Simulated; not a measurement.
# Meshes and cutoff for the phonons of KCl (Pm-3m), part 3 of 4

Wanted: convergence of the phonons of KCl (Pm-3m) against cost.

DFT LDA, scalar-relativistic, plane waves, PAW; PAW set soft_1.

So far. Step 6 (Another q mesh, k-mesh 12×12×12, q mesh 6×6×6): The mean frequency is 123.4 cm⁻¹, +0.0 cm⁻¹ against the base run, whose k mesh differs too. Step 10 (Another k mesh, k-mesh 6×6×6, q mesh 2×2×2): The highest optical mode at the zone centre (no LO-TO term) is 136.0 cm⁻¹, -0.0 cm⁻¹ against the base run. The relaxed cell has a = 3.636 Å (conventional setting).

### Step 11. Another k mesh, q mesh 2×2×2

The k mesh is changed to 8×8×8 on a small fixed q mesh, to find the coarsest that serves.

Input file input.yaml:

```yaml
crystal:
  lattice:
    - [3.6364136643, 0.0, 0.0]
    - [0.0, 3.6364136643, 0.0]
    - [0.0, 0.0, 3.6364136643]
  atoms:
    - { symbol: K, position: [0.0, 0.0, 0.0] }
    - { symbol: Cl, position: [0.5, 0.5, 0.5] }
kpoints:
  mp_grid: { grid: [8, 8, 8] }
hamiltonian:
  xc: lda
  pseudopotentials: { kind: paw, paw: { folder: soft_1 }, xc_functional: pbe }
scf:
  occupations: { method: fixed }
output:
  eigenvalues: true
phonons:
  method: dfpt
  dielectric: true
  rigid_motions: translations
  qmesh: [2, 2, 2]
  temperatures: { t_max: 1000, t_step: 50 }
  qpath:
    path:
      - [[0.0, 0.0, 0.0], [0.0, 0.5, 0.0], [0.5, 0.5, 0.0], [0.0, 0.0, 0.0], [0.5, 0.5, 0.5], [0.0, 0.5, 0.0]]
      - [[0.5, 0.5, 0.5], [0.5, 0.5, 0.0]]
    npoints: 10
```

Run with:

```bash
dft run input.yaml --threads 4 --pin off --max-ram 10240MiB --backend cpu --events-out ev --progress --plain --runs-dir out
```

Numbers of over 12 decimals in the logs are rounded to 6 here.

The program printed:

```text
[...]
Crystal: 2 atoms, lattice volume = 48.086 Å³
Basis set: ecut = 420 eV, 925 PW (Γ), exchange–correlation on 50×50×50 points (8 copies of the dense FFT grid, shifted against one another)
Bands: 12, of which v1, the nominal top of the filled ones, is band 8 counted from 1 (7 counted from 0)
Symmetry: 48 space group operations
k-points: 75 of 512 (irreducible under 8 space group operations, time reversal used)
[...]
optical modes at Γ + LO–TO along q̂ = [0.0000, 1.0000, 0.0000]:
      ω (cm⁻¹)  modes    IR ((D/Å)²/amu)
        136.06      2             3.4778
        214.05      1             1.7389
  optical modes at Γ + LO–TO along q̂ = [0.0000, 0.0000, 1.0000]:
      ω (cm⁻¹)  modes    IR ((D/Å)²/amu)
        136.06      2             3.4778
        214.05      1             1.7389
--- Phonons (arbitrary-q DFPT): 4 irreducible q on the 2×2×2 mesh ---
[...]
interpolated dispersion: 63 rows × 6 modes
[...]
[key lines of the parts left out:]
SCF converged after 8 iterations
Free energy (F): -2544.232320 eV
Fermi energy:    3.279781 eV
```

It took 19 s on 4 threads of Arm Neoverse V2, shared host; peak memory 0.49 GiB.

The highest optical mode at the zone centre (no LO-TO term) is 136.1 cm⁻¹, +0.0 cm⁻¹ against the base run.

### Step 12. Another k mesh, k-mesh 12×12×12, q mesh 2×2×2

The k mesh is changed to 12×12×12 on a small fixed q mesh, to find the coarsest that serves.

input.yaml, as its differences from that of step 11:

```diff
@@ -9,3 +9,3 @@
 kpoints:
-  mp_grid: { grid: [8, 8, 8] }
+  mp_grid: { grid: [12, 12, 12] }
 hamiltonian:
```

The program printed:

```text
[...]
Crystal: 2 atoms, lattice volume = 48.086 Å³
Basis set: ecut = 420 eV, 925 PW (Γ), exchange–correlation on 50×50×50 points (8 copies of the dense FFT grid, shifted against one another)
Bands: 12, of which v1, the nominal top of the filled ones, is band 8 counted from 1 (7 counted from 0)
Symmetry: 48 space group operations
k-points: 196 of 1728 (irreducible under 8 space group operations, time reversal used)
[...]
optical modes at Γ + LO–TO along q̂ = [0.0000, 1.0000, 0.0000]:
      ω (cm⁻¹)  modes    IR ((D/Å)²/amu)
        136.06      2             3.4809
        214.10      1             1.7404
  optical modes at Γ + LO–TO along q̂ = [0.0000, 0.0000, 1.0000]:
      ω (cm⁻¹)  modes    IR ((D/Å)²/amu)
        136.06      2             3.4809
        214.10      1             1.7404
--- Phonons (arbitrary-q DFPT): 4 irreducible q on the 2×2×2 mesh ---
[...]
interpolated dispersion: 63 rows × 6 modes
[...]
[key lines of the parts left out:]
SCF converged after 8 iterations
Free energy (F): -2544.232323 eV
Fermi energy:    3.279771 eV
```

It took 40 s on 4 threads; peak memory 0.78 GiB.

Frequencies (cm⁻¹) solved at each irreducible wavevector; negative means imaginary. Frequencies by wavevector, by row:

```
q in reciprocal lattice units  star  mode 1  mode 2  mode 3  mode 4  mode 5  mode 6
                        0 0 0     1       0       0       0   136.1   136.1   136.1
                     0 0 -0.5     3      87      87    96.3    96.3   171.8   177.6
                  0 -0.5 -0.5     3    80.1    84.9   116.2   116.2   169.1   169.1
               -0.5 -0.5 -0.5     1   128.4   128.4   128.4   153.1   153.1   153.1
```

The highest optical mode at the zone centre (no LO-TO term) is 136.1 cm⁻¹, +0.0 cm⁻¹ against the base run.

### Step 13. Comparing the runs

Times are for 4 threads of Arm Neoverse V2, shared host. Results by setting:

```
no.    k-mesh  lowest mode on the q mesh (acoustic modes at Γ apart) (cm⁻¹)  highest frequency on the path or at a solved wavevector (cm⁻¹)  time  memory (GiB)
  1     6×6×6                                                         80.09                                                           213.9  11 s          0.43
  2     8×8×8                                                         80.11                                                             214  19 s          0.49
  3  12×12×12                                                         80.11                                                           214.1  40 s          0.78
```

The runs together. Phonon density of states against wavenumber; read off at these points; values in 1/cm⁻¹/cell:

```
wavenumber (cm⁻¹)    6×6×6    8×8×8  12×12×12
              1.0        0        0         0
              7.0   8.0e-5   8.0e-5    8.0e-5
             13.0   3.9e-4   3.9e-4    3.9e-4
             19.0   8.6e-4   8.6e-4    8.6e-4
             25.0  0.00173  0.00173   0.00173
             29.0  0.00243  0.00243   0.00243
             35.0  0.00364  0.00364   0.00364
             41.0  0.00516  0.00516   0.00517
             47.0  0.00716  0.00716   0.00716
             53.0  0.00963  0.00963   0.00963
             59.0   0.0127   0.0127    0.0127
             65.0   0.0166   0.0166    0.0166
             71.0   0.0217   0.0217    0.0217
             77.0   0.0296   0.0296    0.0296
             81.0   0.0454   0.0453    0.0453
             87.0   0.0435   0.0434    0.0434
             93.0   0.0453   0.0452    0.0452
             99.0   0.0493   0.0493    0.0493
            105.0   0.0578   0.0578    0.0578
            111.0   0.0663   0.0663    0.0663
            115.0   0.0794   0.0794    0.0794
            117.0   0.0699   0.0699    0.0699
            121.0   0.0815   0.0813    0.0813
            123.0   0.0808   0.0809    0.0810
            129.0   0.0569   0.0570    0.0570
            135.0   0.0578   0.0578    0.0578
            139.0   0.0326   0.0327    0.0327
            145.0   0.0311   0.0311    0.0311
            151.0   0.0424   0.0421    0.0421
            157.0   0.0660   0.0661    0.0662
            163.0   0.0630   0.0630    0.0630
            167.0   0.0716   0.0716    0.0717
            169.0   0.0325   0.0329    0.0328
            175.0   0.0173   0.0172    0.0172
            181.0   0.0129   0.0129    0.0129
            187.0   0.0101   0.0101    0.0101
            191.0  0.00883  0.00882   0.00882
            197.0   0.0071  0.00709   0.00709
            203.0  0.00545  0.00546   0.00547
            209.0  0.00353  0.00356   0.00357
            215.0        0        0         0
```

The runs together, line C_V. Table of C_V, 6×6×6 = 8×8×8 = 12×12×12 by temperature:

```
temperature (K)  C_V, 6×6×6 = 8×8×8 = 12×12×12 (J/mol-atom/K)
              0                                             0
             50                                          10.3
            100                                          19.2
            150                                          22.1
            200                                          23.3
            250                                          23.9
            300                                          24.2
            350                                          24.4
            400                                          24.5
            450                                          24.6
            500                                          24.7
            550                                          24.7
            600                                          24.7
            650                                          24.8
            700                                          24.8
            750                                          24.8
            800                                          24.8
            850                                          24.8
            900                                          24.9
            950                                          24.9
           1000                                          24.9
```

### Step 14. Another cutoff, cutoff 170 eV, q mesh 2×2×2

The cutoff is set to 170 eV on a small fixed q mesh.

input.yaml, as its differences from that of step 12:

```diff
@@ -9,3 +9,3 @@
 kpoints:
-  mp_grid: { grid: [12, 12, 12] }
+  mp_grid: { grid: [8, 8, 8] }
 hamiltonian:
@@ -19,4 +19,2 @@
   method: dfpt
-  dielectric: true
-  rigid_motions: translations
   qmesh: [2, 2, 2]
@@ -28 +26,3 @@
     npoints: 10
+basis:
+  ecutwfc: 170
```

The program printed:

```text
Warning: basis.ecutwfc = 170 eV is below the records' recommended 420 eV, and the density's cutoff is lower with it unless basis.ecutrho_ratio is high enough to keep the records' density cutoff: compare with a run at a higher cutoff
[...]
Crystal: 2 atoms, lattice volume = 48.086 Å³
Basis set: ecut = 170 eV, 251 PW (Γ), exchange–correlation on 32×32×32 points (8 copies of the dense FFT grid, shifted against one another)
Bands: 12, of which v1, the nominal top of the filled ones, is band 8 counted from 1 (7 counted from 0)
Symmetry: 48 space group operations
k-points: 35 of 512
[...]
SCF iter   1: F=—  HF=-2541.527015 eV  |F-HF|=—  |Δ(HF+E_count)|=         —  Δρ=5.16e-2  dr2=1.71e0  ethr=3.10e-3  ⟨swp⟩=5.1  Hψ=2285  notcnv=0  defer=50
[...]
SCF iter   8: F=-2540.840326 eV  HF=-2540.840326 eV  |F-HF|=1.36e-12  |Δ(HF+E_count)|=  5.91e-12  Δρ=5.29e-8  dr2=1.58e-12  ethr=1.00e-12  ⟨swp⟩=7.3  Hψ=2508  notcnv=0
SCF 1 converged in 8 iterations: F = -2540.840326 eV  dr2 = 1.58e-12
[...]
k-points: 75 of 512 (irreducible under 8 space group operations, time reversal used)
[...]
SCF iter   3: F=-2540.840326 eV  HF=-2540.840326 eV  |F-HF|=9.09e-13  |Δ(HF+E_count)|=  9.09e-13  Δρ=2.50e-8  dr2=4.23e-13  ethr=1.00e-12  ⟨swp⟩=1.0  Hψ=2100  notcnv=0
SCF 2 converged in 3 iterations: F = -2540.840326 eV  dr2 = 4.23e-13
[...]
SCF converged after 8 iterations
Free energy (F): -2540.840326 eV
[...]
Internal energy: -2540.840326 eV  (E = F + TS)
E sigma→0 (E₀):  -2540.840326 eV
Fermi energy:    3.382303 eV
[...]
--- Band table (eV; the first three rows and the last of 35) ---
  k-point 0: bands = [... 4 lower, -8.0121, 3.0734, 3.0734, 3.0734, 8.4493, 9.7069, 9.7069, 14.7429]
  k-point 1: bands = [... 4 lower, -7.9645, 2.6747, 3.0673, 3.0673, 8.8900, 9.8629, 10.1336, 14.6624]
  k-point 2: bands = [... 4 lower, -7.7553, 1.9635, 3.0727, 3.0727, 9.8532, 10.3386, 11.1854, 15.0384]
  k-point 34: bands = [... 4 lower, -8.3973, 1.4946, 1.4946, 1.4946, 12.3645, 12.3645, 12.3645, 14.1704]
[...]
ASR residual: 2.848e-5 → 0.000e0 eV/Å²; symmetrization residual: 6.795e-6 eV/Å²
  ASR residual per site (eV/Å²): 7.27e-6 2.85e-5
  Γ frequencies (cm⁻¹): 0.00 0.00 0.00 174.94 174.94 174.94
  Unit cell's response to a homogeneous field, on a k mesh of 8×8×8: 1 representative field direction (Σ response iterations 7)
  ε∞ (high-frequency dielectric tensor):
        2.787708    -0.000000    -0.000000
       -0.000000     2.787708     0.000000
       -0.000000     0.000000     2.787708
  ε⁰ (static dielectric tensor): not given — the deck does not say what the cell's rigid motions are, and on a molecule in a box or a wire the rigid rotations would enter the sum over the modes at Γ. For a crystal or a slab, whose only rigid motions are the translations, set phonons.rigid_motions: translations.
  Born effective charges Z* (e; rows j = field, columns β = displacement):
    site 0:
         1.16113    0.00000   -0.00000
        -0.00000    1.16113    0.00000
         0.00000    0.00000    1.16113
    site 1:
        -1.16113   -0.00000    0.00000
         0.00000   -1.16113    0.00000
         0.00000    0.00000   -1.16113
  Z* charge neutrality: 4.463e-6 e pre-enforcement
[...]
optical modes at Γ without the LO–TO term, one row a degenerate level:
      ω (cm⁻¹)  modes    IR ((D/Å)²/amu)
        174.94      3             5.0189
  optical modes at Γ + LO–TO along q̂ = [1.0000, 0.0000, 0.0000]:
      ω (cm⁻¹)  modes    IR ((D/Å)²/amu)
        174.94      2             3.3459
        239.21      1             1.6730
  optical modes at Γ + LO–TO along q̂ = [0.0000, 1.0000, 0.0000]:
      ω (cm⁻¹)  modes    IR ((D/Å)²/amu)
        174.94      2             3.3459
        239.21      1             1.6730
  optical modes at Γ + LO–TO along q̂ = [0.0000, 0.0000, 1.0000]:
      ω (cm⁻¹)  modes    IR ((D/Å)²/amu)
        174.94      2             3.3459
        239.21      1             1.6730
--- Phonons (arbitrary-q DFPT): 4 irreducible q on the 2×2×2 mesh ---
[...]
interpolated dispersion: 63 rows × 6 modes
[...]
```

The job ended after 5.5 s (4 threads; peak memory 0.36 GiB).

The run finished; it serves as a test, and its numbers are not taken as the result.

### Step 15. Another cutoff, cutoff 230 eV, q mesh 2×2×2

The cutoff is set to 230 eV on a small fixed q mesh.

input.yaml, as its differences from that of step 14:

```diff
@@ -27,2 +27,2 @@
 basis:
-  ecutwfc: 170
+  ecutwfc: 230
```

The program printed:

```text
[...]
Crystal: 2 atoms, lattice volume = 48.086 Å³
Basis set: ecut = 230 eV, 389 PW (Γ), exchange–correlation on 36×36×36 points (8 copies of the dense FFT grid, shifted against one another)
Bands: 12, of which v1, the nominal top of the filled ones, is band 8 counted from 1 (7 counted from 0)
Symmetry: 48 space group operations
k-points: 35 of 512
[...]
SCF iter   1: F=—  HF=-2544.628696 eV  |F-HF|=—  |Δ(HF+E_count)|=         —  Δρ=4.92e-2  dr2=1.95e0  ethr=3.10e-3  ⟨swp⟩=4.4  Hψ=2306  notcnv=0  defer=42
[...]
SCF iter   8: F=-2543.824802 eV  HF=-2543.824802 eV  |F-HF|=0.00e0  |Δ(HF+E_count)|=  1.93e-10  Δρ=7.77e-8  dr2=1.78e-12  ethr=1.00e-12  ⟨swp⟩=6.5  Hψ=2964  notcnv=0
SCF 1 converged in 8 iterations: F = -2543.824802 eV  dr2 = 1.78e-12
[...]
k-points: 75 of 512 (irreducible under 8 space group operations, time reversal used)
[...]
SCF iter   3: F=-2543.824802 eV  HF=-2543.824802 eV  |F-HF|=3.64e-12  |Δ(HF+E_count)|=  4.09e-12  Δρ=1.16e-7  dr2=4.34e-12  ethr=1.00e-12  ⟨swp⟩=1.0  Hψ=2100  notcnv=0
SCF 2 converged in 3 iterations: F = -2543.824802 eV  dr2 = 4.34e-12
[...]
SCF converged after 8 iterations
Free energy (F): -2543.824802 eV
[...]
Internal energy: -2543.824802 eV  (E = F + TS)
E sigma→0 (E₀):  -2543.824802 eV
Fermi energy:    3.293766 eV
[...]
--- Band table (eV; the first three rows and the last of 35) ---
  k-point 0: bands = [... 4 lower, -7.8118, 3.0510, 3.0510, 3.0510, 8.4230, 9.4039, 9.4039, 14.2955]
  k-point 1: bands = [... 4 lower, -7.7933, 2.6508, 3.0436, 3.0436, 8.8533, 9.5549, 9.8184, 14.2533]
  k-point 2: bands = [... 4 lower, -7.7208, 1.8560, 3.0220, 3.0220, 9.7870, 9.9632, 10.8944, 14.1656]
  k-point 34: bands = [... 4 lower, -8.0775, 1.4937, 1.4937, 1.4937, 12.2651, 12.2651, 12.2651, 13.8185]
[...]
ASR residual: 5.891e-5 → 0.000e0 eV/Å²; symmetrization residual: 2.482e-6 eV/Å²
  ASR residual per site (eV/Å²): 5.89e-5 5.39e-5
  Γ frequencies (cm⁻¹): 0.00 0.00 0.00 131.06 131.06 131.06
[...]
ε∞ (high-frequency dielectric tensor):
        2.808811    -0.000000    -0.000000
        0.000000     2.808811     0.000000
       -0.000000     0.000000     2.808811
[...]
Born effective charges Z* (e; rows j = field, columns β = displacement):
    site 0:
         1.17797    0.00000    0.00000
         0.00000    1.17797    0.00000
        -0.00000    0.00000    1.17797
    site 1:
        -1.17797   -0.00000    0.00000
        -0.00000   -1.17797    0.00000
         0.00000    0.00000   -1.17797
  Z* charge neutrality: 4.447e-6 e pre-enforcement
[...]
optical modes at Γ without the LO–TO term, one row a degenerate level:
      ω (cm⁻¹)  modes    IR ((D/Å)²/amu)
        131.06      3             5.1655
  optical modes at Γ + LO–TO along q̂ = [1.0000, 0.0000, 0.0000]:
      ω (cm⁻¹)  modes    IR ((D/Å)²/amu)
        131.06      2             3.4437
        210.63      1             1.7218
  optical modes at Γ + LO–TO along q̂ = [0.0000, 1.0000, 0.0000]:
      ω (cm⁻¹)  modes    IR ((D/Å)²/amu)
        131.06      2             3.4437
        210.63      1             1.7218
  optical modes at Γ + LO–TO along q̂ = [0.0000, 0.0000, 1.0000]:
      ω (cm⁻¹)  modes    IR ((D/Å)²/amu)
        131.06      2             3.4437
        210.63      1             1.7218
--- Phonons (arbitrary-q DFPT): 4 irreducible q on the 2×2×2 mesh ---
[...]
interpolated dispersion: 63 rows × 6 modes
[...]
```

The job ended after 7.3 s (4 threads; peak memory 0.4 GiB).

The run finished; it serves as a test, and its numbers are not taken as the result.

(Continued in part 4 of 4.)

[Logs are printed without paths, hosts, clocks, repeated set-up lines and the standing remarks that a program may print on its own settings, such as how far it seeks lower states.]

[Hosts, paths, dates, database ids (printed as entryN), source tags and the programs' standing remarks are cut or masked in the printed files.]
